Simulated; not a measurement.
**A convergence test on HgS (P3_221): k mesh of the hybrid**

How far can the k mesh of the hybrid be lowered for the gap of HgS (P3_221)?

Method: DFT, HSE06, plane waves, PAW, in the unnamed code.

### 1. Starting point

Symmetry: P3_221, No. 154, trigonal system. Conventional cell: a = 4.431 Å, b = 4.431 Å, c = 9.746 Å, α = 90.00°, β = 90.00°, γ = 120.00°. Hg has 2 S at 2.39 Å nearest. Nearest to S lie 2 Hg at 2.39 Å. Farther neighbours and most contacts between anions are not listed.

The cell and positions are those that the Materials Project relaxed with its own functionals (PBE, PBE+U or r2SCAN), kept fixed. Spin-orbit coupling is left out unless a step names it. The default PAW set here is soft_2. Its files were made with PBE.

### 2. k mesh of the hybrid: 3×3×2

input.yaml reads:

```yaml
crystal:
  lattice:
    - [4.4307081365, 0.0, 0.0]
    - [-2.2153540683, 3.837105803, 0.0]
    - [0.0, 0.0, 9.745591]
  atoms:
    - { symbol: Hg, position: [0.24155, 0.0, 0.66666667] }
    - { symbol: Hg, position: [0.75845, 0.75845, 0.0] }
    - { symbol: Hg, position: [0.0, 0.24155, 0.33333333] }
    - { symbol: S, position: [0.543488, 0.0, 0.16666667] }
    - { symbol: S, position: [0.456512, 0.456512, 0.5] }
    - { symbol: S, position: [0.0, 0.543488, 0.83333333] }
kpoints:
  mp_grid: { grid: [3, 3, 2] }
  band_path:
    path:
      - [0.0, 0.0, 0.0]
      - [0.5, 0.0, 0.0]
      - [0.33333333, 0.33333333, 0.0]
      - [0.0, 0.0, 0.5]
      - [0.5, 0.0, 0.5]
      - [0.33333333, 0.33333333, 0.5]
      - [0.0, 0.0, 0.3]
    npoints: 1
hamiltonian:
  xc: hse06
scf:
  occupations: { method: fixed }
  n_extra_bands: 6
output:
  eigenvalues: true
```

Command:

```
$ dft run input.yaml --threads 3 --pin off --max-ram 64512MiB --backend cuda --events-out ev --progress --plain --runs-dir out --devices 1 --max-vram 24GiB  # rebuilt from the run's record
```

Numbers of over 12 decimals in the logs are rounded to 6 here.

What it wrote:

```text
scf.n_extra_bands = 6 over 39 filled bands (N_el = 78.0): the run solves 45 bands
GPUs: using 1 of 1 available (devices: 1).
Engine: dft, x86_64-unknown-linux-gnu
Pseudopotentials: kind: paw
Pseudopotential: Hg, paw, valence charge 20, recommended cutoff 420 eV (normal), Hg.paw
Pseudopotential: S, paw, valence charge 6, recommended cutoff 420 eV (normal), S.paw
Functional definition: HSE06
  parameter a = 0.25
  parameter omega = 0.11/bohr
  exchange = pbe_x - a*pbe_x_sr(omega) + a*exact_x_sr(omega)
  correlation = pbe_c
davidson cushion auto → on  (no smearing: the cushion is to keep the highest requested band from converging to the state above it; pin scf.eigensolver.cushion to override)
device memory: the entry about to start is reckoned to put 2.5 GiB on a device that reports 73.0 GiB free (of which the cap on the GPU budget leaves the run 24.0 GiB)
GPU FFT provider: cuFFT
GPU libraries: cuBLAS 13.8.2, cuFFT 12.4.0, cuSOLVER 12.3.4
Crystal: 6 atoms, lattice volume = 165.686 Å³
Basis set: ecut = 420 eV, 3267 PW (Γ)
Bands: 45, of which v1, the nominal top of the filled ones, is band 39 counted from 1 (38 counted from 0)
Symmetry: 6 space group operations
Space group: P3221 (ITA 154), of the structure as read, at distance tolerance 5.5e-5 Å
k-points: 6 of 18 (time reversal used)
Non-local potential: Hg, projectors of the file, l = 0: 3, l = 1: 2, l = 2: 2, l = 3: 1
Non-local potential: S, projectors of the file, l = 0: 2, l = 1: 2, l = 2: 2
PAW form: soft (Blöchl's): semilocal exchange-correlation on the pseudo side does not see the compensation charge
PAW frozen core: Hg, regenerated for the run's functional, and the local potential with it (the file was generated under x = pbe(κ = 0.804, μ = 0.219515), c = pbe(β = 0.066725))
PAW frozen core: S, regenerated for the run's functional, and the local potential with it (the file was generated under x = pbe(κ = 0.804, μ = 0.219515), c = pbe(β = 0.066725))
PAW one-centre angular grid: Hg, 590 points (default); XC on 64 Gauss nodes
PAW one-centre angular grid: S, 110 points (default); XC on 64 Gauss nodes
Initial density: superposition of atomic densities (neutral atoms: chi_scale 0, normalization atom), corrected by the library's trained network
Initial wavefunctions: pseudopotential atomic-orbital guess
GPU buffer pool allocated for 64800 grid points (all kernels)
GPU transforms: local potential and band sums: pruned to the plane-wave sphere, on 30×30×72
Functional: x = pbe(κ = 0.804, μ = 0.219515), c = pbe(β = 0.066725), warm-up for x = pbe(κ = 0.804, μ = 0.219515) + 0.25 (exact − pbe) at short range (hse, ω = 0.207870 Å⁻¹), c = pbe(β = 0.066725); HSE06 as pw.x's `hse` composes it (authors' and Libxc's form: `xc: wpbeh`)
SCF iter   1: F=—  HF=-44147.410859 eV  |F-HF|=—  |Δ(HF+E_count)|=         —  Δρ=2.63e-3  dr2=1.05e-2  ethr=1.77e-3  ⟨swp⟩=9.2  Hψ=1180  notcnv=0
preconditioner: auto → none  [insulator: Δε(μ)=1.710 eV  Ē_g=9.281 eV  n_scr=36 (ndim 8)  ℏωp=21.2 eV  f_vac=0.078]
SCF iter   2: F=—  HF=-44147.410109 eV  |F-HF|=—  |Δ(HF+E_count)|=   7.50e-4  Δρ=1.04e-3  dr2=2.12e-3  ethr=1.35e-5  ⟨swp⟩=4.0  Hψ=867  notcnv=0
iter 3 solved again at ethr=1.71e-7 eV; its pass at ethr=2.72e-6 eV (dr2=1.34e-4 eV) is discarded
SCF iter   3: F=-44147.409921 eV  HF=-44147.409720 eV  |F-HF|=2.01e-4  |Δ(HF+E_count)|=   3.88e-4  Δρ=4.64e-4  dr2=1.34e-4  ethr=1.71e-7  ⟨swp⟩=2.0  Hψ=1356  notcnv=0
SCF 1 stopped early in 3 iterations: F = -44147.409921 eV  dr2 = 1.34e-4
  greatest PAW one-centre occupation: 1.000 electrons in one spin orbital (limit 2), on the Hg atom at site 2 (counted from 0), in its partial waves of l = 0
device memory: the entry about to start is reckoned to put 3.1 GiB on a device that reports 72.9 GiB free (of which the cap on the GPU budget leaves the run 24.0 GiB)
GPU FFT provider: cuFFT
GPU libraries: cuBLAS 13.8.2, cuFFT 12.4.0, cuSOLVER 12.3.4
Initial density: handed on by an earlier stage of this run
[...]
SCF iter   2: F=—  HF=-44158.948789 eV  |F-HF|=—  |Δ(HF+E_count)|=   2.36e-2  Δρ=3.15e-3  dr2=1.04e-2  ethr=1.72e-6  ⟨swp⟩=4.0  Hψ=1033  notcnv=0
SCF iter   3: F=—  HF=-44158.975562 eV  |F-HF|=—  |Δ(HF+E_count)|=   2.68e-2  Δρ=2.05e-3  dr2=3.79e-3  ethr=1.72e-6  ⟨swp⟩=4.0  Hψ=951  notcnv=0
SCF iter   4: F=—  HF=-44158.974484 eV  |F-HF|=—  |Δ(HF+E_count)|=   1.08e-3  Δρ=5.96e-4  dr2=3.22e-4  ethr=1.72e-6  ⟨swp⟩=3.0  Hψ=759  notcnv=0
SCF iter   5: F=—  HF=-44158.974999 eV  |F-HF|=—  |Δ(HF+E_count)|=   5.16e-4  Δρ=2.15e-4  dr2=6.10e-5  ethr=3.40e-7  ⟨swp⟩=3.3  Hψ=682  notcnv=0
SCF iter   6: F=-44158.974982 eV  HF=-44158.974982 eV  |F-HF|=2.62e-7  |Δ(HF+E_count)|=   1.70e-5  Δρ=2.89e-5  dr2=4.71e-6  ethr=7.31e-8  ⟨swp⟩=3.0  Hψ=751  notcnv=0
SCF 2 stopped early in 6 iterations: F = -44158.974982 eV  dr2 = 4.71e-6
  greatest PAW one-centre occupation: 1.001 electrons in one spin orbital (limit 2), on the Hg atom at site 2 (counted from 0), in its partial waves of l = 0
hybrid outer 1: dexx = +3.302e-2 eV, tail = 8.86e-5 eV
GPU FFT provider: cuFFT
GPU libraries: cuBLAS 13.8.2, cuFFT 12.4.0, cuSOLVER 12.3.4
GPU buffer pool allocated for 64800 grid points (all kernels)
GPU transforms: local potential and band sums: pruned to the plane-wave sphere, on 30×30×72
Exchange kernel: α = 0.2500, screened, ω = 0.2079 Å⁻¹, Wigner–Seitz truncation, v(0) = 1011.0093 eV·Å³, q-mesh 3×3×2, nearest image of the exchange supercell L = 13.29 Å, pair-density grid 20×20×45, without the augmentation charges, whose exchange is taken in its separable form by FFT convolution over the k-point mesh (sized by the pseudopotential files, 27×27×72 at the most), smooth part of the exact exchange by density-matrix convolution in up to 1.73 GiB of GPU memory as planned if the GPU has room (build and FFT work areas not counted)
Frozen-core exchange: fock
SCF iter   1: F=—  HF=-44158.975002 eV  |F-HF|=—  |Δ(HF+E_count)|=         —  Δρ=5.70e-5  dr2=2.09e-6  ethr=5.68e-7  ⟨swp⟩=3.0  Hψ=677  notcnv=0
preconditioner: auto → none  [insulator: Δε(μ)=2.634 eV  Ē_g=11.015 eV  n_scr=36 (ndim 8)  ℏωp=21.2 eV  f_vac=0.082]
iter 2 solved again at ethr=2.03e-10 eV; its pass at ethr=2.55e-9 eV (dr2=1.59e-7 eV) is discarded
SCF iter   2: F=—  HF=-44158.975002 eV  |F-HF|=—  |Δ(HF+E_count)|=   5.86e-7  Δρ=1.91e-5  dr2=2.44e-7  ethr=2.03e-10  ⟨swp⟩=2.2  Hψ=1318  notcnv=0
SCF iter   3: F=-44158.975002 eV  HF=-44158.975002 eV  |F-HF|=9.44e-9  |Δ(HF+E_count)|=   4.76e-7  Δρ=2.44e-6  dr2=1.33e-8  ethr=2.03e-10  ⟨swp⟩=4.5  Hψ=818  notcnv=0  defer=4
SCF 3 converged in 3 iterations: F = -44158.975002 eV  dr2 = 1.33e-8
hybrid outer 2: dexx = +1.052e-6 eV, tail = 8.07e-8 eV, Δε = 1.76e-3 eV (about 5.45e-5 eV left of the loop's levels)
device memory: the entry about to start is reckoned to put 1.0 GiB on a device that reports 72.9 GiB free (of which the cap on the GPU budget leaves the run 24.0 GiB)
NSCF: frozen V_eff on 7 k-points
hybrid SCF converged: 2 outer / 9 inner (+3 warm-up), last move |dexx| = 1.05e-6 eV, tail = 8.07e-8 eV
Stability not checked: this state was not tested for a lower state beside it, because the functional holds exact exchange (a hybrid, or Hartree-Fock), whose exchange loop this test does not read (fock_operator; see scf.lower_state_search)
Free energy (F): -44158.975003 eV
Frozen-core exchange: fock
Harris-Foulkes:  -44158.975003 eV  (|F-HF|=9.44e-9)
Internal energy: -44158.975003 eV  (E = F + TS)
E sigma→0 (E₀):  -44158.975003 eV
Fermi energy:    5.795343 eV
--- Per-component energies (eV) ---
  E_band       = -1756.483577
  E_kinetic    = 2123.927017
  E_local      = -10653.091120  (includes V_loc(G=0)·N_el)
  E_nonlocal   = 310.300366
  E_hartree    = 4515.552254
  E_xc         = -757.891274
  E_vxc        = -828.940154  (∫ρ·V_xc dr)
  E_exx        = -266.298622  (= α·E_x^exact, valence–valence)
  E_paw        = -31569.717604  (= ΣΔE_a)
  E_vpaw       = -1207.193537  (= ΣTr[D̂ρ^β])
  E_aug_tail   = 0.002810  (compensation charges beyond the density's cutoff)
  E_ewald      = -7855.982503
  E_core_change = -5.776325  (= ΣΔE_core)
  E_smearing   = -0.000000  (= −TS)
  E_closure    = 0.000000  (closes the sum)
  Σ components = -44158.975003   (vs F -44158.975003, Δ=0.00e0)
--- Band table (eV; the first three rows and the last of 6) ---
  k-point 0: bands = [... 35 lower, 4.6414, 5.6685, 5.7881, 5.7881, 8.4289, 10.3044, 10.3044, 11.7257, ... 2 higher]
  k-point 1: bands = [... 35 lower, 4.7291, 5.7354, 5.7953, 5.7953, 9.3265, 9.3265, 9.9867, 11.6903, ... 2 higher]
  k-point 2: bands = [... 35 lower, 4.4083, 4.9407, 5.3213, 5.5399, 9.5281, 9.9671, 10.5469, 10.6605, ... 2 higher]
  k-point 5: bands = [... 35 lower, 4.0927, 4.4350, 4.4350, 5.3210, 9.9865, 10.4307, 10.4307, 11.7573, ... 2 higher]
```

The job ended after 8.6 s (1 × NVIDIA H100 80GB HBM3 (shared by 3 runs) with 3 threads of AMD EPYC 7R13 (Zen 3), shared host; peak memory 1.2 GiB).

This step gave:

```
gap                     : 2.614 eV
valence top at          : k = (0.000, 0.000, 0.300)
conduction bottom at    : Γ
least direct gap        : 2.641 eV
exact-exchange fraction : 0.25
```

The gap is indirect, with the least direct gap 0.03 eV higher.

### 3. k mesh of the hybrid: 6×6×2

Changes to input.yaml since step 2:

```diff
@@ -13,3 +13,3 @@
 kpoints:
-  mp_grid: { grid: [3, 3, 2] }
+  mp_grid: { grid: [6, 6, 2] }
   band_path:
@@ -31 +31,5 @@
   eigenvalues: true
+  write_density: true
+  write_potential: true
+  elf: true
+  volumetric_format: npy
```

What it wrote:

```text
[...]
GPUs: using 1 of 1 available (devices: 1).
[...]
GPU FFT provider: cuFFT
GPU libraries: cuBLAS 13.8.2, cuFFT 12.4.0, cuSOLVER 12.3.4
Crystal: 6 atoms, lattice volume = 165.686 Å³
Basis set: ecut = 420 eV, 3267 PW (Γ)
Bands: 45, of which v1, the nominal top of the filled ones, is band 39 counted from 1 (38 counted from 0)
[... 1 set-up line as in the run before ...]
[...]
k-points: 14 of 72 (time reversal used)
[...]
Fermi energy:    5.790859 eV
[...]
--- Band table (eV; the first three rows and the last of 14) ---
  k-point 0: bands = [... 35 lower, 4.6368, 5.6622, 5.7849, 5.7849, 8.4164, 10.2933, 10.2933, 11.7202, ... 2 higher]
  k-point 1: bands = [... 35 lower, 4.7239, 5.7322, 5.7909, 5.7909, 9.3149, 9.3149, 9.9754, 11.6844, ... 2 higher]
  k-point 2: bands = [... 35 lower, 4.8117, 5.2814, 5.5078, 5.7321, 8.8550, 10.5424, 10.7512, 11.1953, ... 2 higher]
  k-point 13: bands = [... 35 lower, 4.0809, 4.4250, 4.4250, 5.3130, 9.9793, 10.4250, 10.4250, 11.7538, ... 2 higher]
[key lines of the parts left out:]
Free energy (F): -44159.024342 eV
```

It took 18 s on 1 × NVIDIA H100 80GB HBM3 (shared by 3 runs) with 3 threads; peak memory 1.5 GiB.

Numbers from this step:

| Quantity | Value |
| --- | --- |
| gap | 2.606 eV |
| valence top at | k = (0.000, 0.000, 0.300) |
| conduction bottom at | Γ |
| least direct gap | 2.631 eV |

The gap is 2.606 eV, −0.009 eV from the run before at this level.

### 4. The series

Differences are against the last row; a negative gap means that bands overlap, and a run with a band path holds that path's time. Times are wall times on 1 × NVIDIA H100 80GB HBM3 (shared by 3 runs) with 3 threads of AMD EPYC 7R13 (Zen 3), shared host, good to a factor of about two.

```tsv
k mesh of the hybrid	gap (eV)	direct gap (eV)	gap error (eV)	energy error (meV/atom)	irreducible k	time
3×3×2	2.614	2.641	+0.009	+8.2	6	8.6 s
6×6×2	2.606	2.631	+0.000	+0.0	14	18 s
```

### 5. What came out

```yaml
3x3x2: 2.614 eV
6x6x2: 2.606 eV
```

**Reading.** The gap holds to 0.02 eV from 3×3×2 on, the cheapest setting tried. At 3×3×2 the gap is off by +0.009 eV and the energy by +8 meV/atom. The gap is read over the mesh and added points near the edges, so meshes differ mainly through the density and, for a hybrid, the exchange operator.

[Paths, hosts, dates, memory and timing lines, banners, echoed tables and standing remarks are left out of the program output.]

[Logs are printed without paths, hosts, clocks, repeated set-up lines and the standing remarks that a program may print on its own settings, such as how far it seeks lower states.]

[Runs of the session that timed out or met a known fault of the program may be left out.]

[Cells called generated may have been cut or substituted from an entry of the Crystallography Open Database or the Materials Project.]

[Hosts, paths, dates, database ids (printed as entryN), source tags and the programs' standing remarks are cut or masked in the printed files.]
